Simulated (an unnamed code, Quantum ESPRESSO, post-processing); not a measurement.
# The work function of Au(100), 7 layers, level by level, part 2 of 2

How much energy does it take to lift an electron out of Au(100), 7 layers, and how far do the settings matter?

Quantum ESPRESSO 7.5; plane-wave DFT, PBE, GBRV ultrasoft pseudopotentials; geometry and cross-check by the unnamed code with PAW datasets.

So far. Step 8 (SCF with pw.x: open boundaries by the effective …): The upper level is 5.105 eV against 5.103 eV from the periodic run. Step 10 (Electrostatic potential): The upper face goes from 5.103 eV (PBE, GBRV) to 5.243 eV, a change of +0.139 eV.

### Step 12. Electrostatic potential

dojo-lda.pot.in

```
&inputpp
  prefix = 'dojo-lda'
  outdir = './out'
  filplot = 'dojo-lda.pot.dat'
  plot_num = 11
/
```

Launch:

```sh
> OMP_NUM_THREADS=1 mpirun -n 4 pp.x -in dojo-lda.pot.in > dojo-lda.pot.out
```

Numbers from this step:

```
work function of the upper face                                       : 5.520 eV
slope of the potential above                                          : 9.07e-5 eV/Å
upper vacuum line continued to the top atoms, over the Fermi level    : 5.520 eV
work function of the lower face                                       : 5.520 eV
slope of the potential below                                          : -6.84e-5 eV/Å
lower vacuum line continued to the bottom atoms, over the Fermi level : 5.520 eV
```

The upper face goes from 5.103 eV (PBE, GBRV) to 5.520 eV, a change of +0.417 eV.

### Step 13. Ground state: Wu-Cohen, GBRV ultrasoft

Level of this step: plane-wave DFT, Wu-Cohen, GBRV ultrasoft pseudopotentials made under PBE (Quantum ESPRESSO 7.5). input_dft overrides the functional of the files.

gbrv-wc.in

```
&control
  prefix = 'gbrv-wc'
  outdir = './out'
  pseudo_dir = './pseudo'
  calculation = 'scf'
  tprnfor = .true.
/
&system
  ibrav = 0
  nat = 7
  ntyp = 1
  ecutwfc = 40
  ecutrho = 200
  input_dft = 'wc'
  occupations = 'smearing'
  smearing = 'mv'
  degauss = 0.02
/
&electrons
  conv_thr = 1e-07
  mixing_beta = 0.4
  electron_maxstep = 120
  mixing_mode = 'local-TF'
/
ATOMIC_SPECIES
  Au  196.9666  au_pbe_v1.uspp.F.UPF
CELL_PARAMETERS angstrom
  2.88499566720000 0.00000000000000 0.00000000000000
  0.00000000000000 2.88499566720000 0.00000000000000
  0.00000000000000 0.00000000000000 28.24000000000000
ATOMIC_POSITIONS crystal
  Au  -0.000000000000 0.000000000000 0.275975115454
  Au  0.500000000000 0.500000000000 0.351222632101
  Au  0.000000000000 0.000000000000 0.427762039700
  Au  0.500000000000 0.500000000000 0.500000000000
  Au  0.000000000000 0.000000000000 0.572237960300
  Au  0.500000000000 0.500000000000 0.648777367884
  Au  0.000000000000 0.000000000000 0.724024881888
K_POINTS automatic
  8 8 1 0 0 0
```

Launch:

```sh
> OMP_NUM_THREADS=1 mpirun -n 4 pw.x -nk 4 -in gbrv-wc.in > gbrv-wc.out
```

Read from the output:

```
free energy  : -10936.4021 eV
Fermi energy : 5.222 eV
```

### Step 14. Potential by pp.x

gbrv-wc.pot.in

```
&inputpp
  prefix = 'gbrv-wc'
  outdir = './out'
  filplot = 'gbrv-wc.pot.dat'
  plot_num = 11
/
```

Launch:

```sh
> OMP_NUM_THREADS=1 mpirun -n 4 pp.x -in gbrv-wc.pot.in > gbrv-wc.pot.out
```

Read from the output:

```
work function of the upper face                                       : 5.233 eV
slope of the potential above                                          : 1.65e-4 eV/Å
upper vacuum line continued to the top atoms, over the Fermi level    : 5.232 eV
work function of the lower face                                       : 5.233 eV
slope of the potential below                                          : -1.15e-4 eV/Å
lower vacuum line continued to the bottom atoms, over the Fermi level : 5.233 eV
```

The upper face goes from 5.103 eV (PBE, GBRV) to 5.233 eV, a change of +0.130 eV.

### Step 15. All levels side by side

All levels:

| level | upper face (eV) | lower face (eV) | dipole (e Å) | CPU time (s) |
| --- | --- | --- | --- | --- |
| QE PBE GBRV, periodic | 5.103 | 5.103 | - | - |
| QE PBE GBRV, ESM bc1 | 5.105 | 5.105 | - | - |
| QE PBEsol GBRV ultrasoft, periodic | 5.243 | 5.243 | - | - |
| QE LDA PseudoDojo norm-conserving, periodic | 5.52 | 5.52 | - | - |
| QE Wu-Cohen GBRV ultrasoft, periodic | 5.233 | 5.233 | - | - |
| unnamed-code PBE PAW, sawtooth (time of the whole relaxation) | 5.092 | 5.092 | -3.95e-6 | 79.92 |

The times are CPU seconds on a shared host.

### Step 16. Self-consistent run, with ecutwfc = 20 and ecutrho = 100

A sensitivity test on the input.

Level of this step: plane-wave DFT, PBE, GBRV ultrasoft pseudopotentials (Quantum ESPRESSO 7.5).

esm.w0.in

```
&control
  prefix = 'esm.w0'
  outdir = './out'
  pseudo_dir = './pseudo'
  calculation = 'scf'
  tprnfor = .true.
/
&system
  ibrav = 0
  nat = 7
  ntyp = 1
  ecutwfc = 20
  ecutrho = 100
  occupations = 'smearing'
  smearing = 'mv'
  degauss = 0.02
  assume_isolated = 'esm'
  esm_bc = 'bc1'
/
&electrons
  conv_thr = 1e-07
  mixing_beta = 0.4
  electron_maxstep = 120
  mixing_mode = 'local-TF'
/
ATOMIC_SPECIES
  Au  196.9666  au_pbe_v1.uspp.F.UPF
CELL_PARAMETERS angstrom
  2.88499566720000 0.00000000000000 0.00000000000000
  0.00000000000000 2.88499566720000 0.00000000000000
  0.00000000000000 0.00000000000000 28.24000000000000
ATOMIC_POSITIONS crystal
  Au  -0.000000000000 0.000000000000 -0.224024883217
  Au  0.500000000000 0.500000000000 -0.148777366570
  Au  0.000000000000 0.000000000000 -0.072237958971
  Au  0.500000000000 0.500000000000 0.000000001329
  Au  0.000000000000 0.000000000000 0.072237961629
  Au  0.500000000000 0.500000000000 0.148777369213
  Au  0.000000000000 0.000000000000 0.224024883217
K_POINTS automatic
  8 8 1 0 0 0
```

Launch:

```sh
> OMP_NUM_THREADS=1 mpirun -n 4 pw.x -nk 4 -in esm.w0.in > esm.w0.out
```

The changed values were drawn from a wide range, not chosen for quality; the comparison shows what they did here together.

Beside the run it was changed from:

| quantity | this run | unchanged run | difference |
| --- | --- | --- | --- |
| vacuum line at the upper end of the cell, over the Fermi level (eV) | 5.111 | 5.105 | 0.0060 |
| vacuum line at the lower end of the cell, over the Fermi level (eV) | 5.111 | 5.105 | 0.0060 |
| free energy (eV) | -10948.00 | -10950.51 | 2.5 |
| SCF iterations | 15 | 17 |  |

The free energy moves by +3.6e+02 meV an atom.

Levels move by up to 6 meV, which is small.

### Step 17. A check by hand

In the first self-consistent run, on its own zero, the Fermi level is 5.380 eV and the upper vacuum level 10.483 eV: φ = 10.483 − (5.380) = 5.103 eV.

### Step 18. Results

| Property | Result |
| --- | --- |
| work function of the upper face, PBE, GBRV | 5.10 eV |
| work function of the lower face, PBE, GBRV | 5.10 eV |
| upper face by ESM | 5.11 eV |
| upper face by the unnamed code | 5.09 eV |

In words: At the first level (PBE, GBRV ultrasoft) the work function comes to 5.10 eV on both faces. ESM differs from the periodic treatment by +2 meV on the upper face and +2 meV on the lower. Over the levels tried the upper face spans 5.09 eV (unnamed-code PBE PAW, sawtooth) to 5.52 eV (QE LDA PseudoDojo norm-conserving, periodic). Quantum ESPRESSO and the unnamed code give 5.10 and 5.09 eV for the upper face, which agree. The unnamed code ran with Fermi-Dirac smearing of 0.1 eV against cold smearing of 0.02 Ry, which alone can move a level by some tens of meV. With 8×8 points and so few layers the values hold to some 0.05 to 0.1 eV. The slab is cut at a tabulated measured bulk lattice constant, given to two decimals. Spin-orbit coupling is left out; depending on the atoms that carry the levels of interest, it can split and shift them by tenths of an eV to an eV or more.

Comparison with the measured values:

| quantity | measured | QE PBE GBRV | QE PBE GBRV, ESM bc1 | QE PBEsol GBRV | QE LDA PseudoDojo | QE Wu-Cohen GBRV | unnamed-code PBE PAW |
| --- | --- | --- | --- | --- | --- | --- | --- |
| work function (clean (100) face, which reconstructs) (eV) | 5.22 | 5.10 (-0.12 eV) | 5.11 (-0.11 eV) | 5.24 (+0.02 eV) | 5.52 (+0.30 eV) | 5.23 (+0.01 eV) | 5.09 (-0.13 eV) |

Measured values from arxiv:1702.08515 (2017).

Verdict: For the work function, of the levels listed nearest comes QE Wu-Cohen GBRV (+0.01 eV, good agreement) and farthest QE LDA PseudoDojo (+0.30 eV, fair agreement). The grades are ours: good and fair within 3 and 7 % for the work function. Other measurements of the same face can differ from the value quoted by 0.1 to 0.2 eV.

[Logs are printed without paths, hosts, clocks, repeated set-up lines and the standing remarks that a program may print on its own settings, such as how far it seeks lower states.]

[Hosts, paths, dates, database ids (printed as entryN), source tags and the programs' standing remarks are cut or masked in the printed files.]

[Maps of the electrostatic potential energy from the unnamed code leave out the sawtooth potential of an applied field or a dipole correction, so their vacuum need not be flat; planar profiles and work functions include it.]
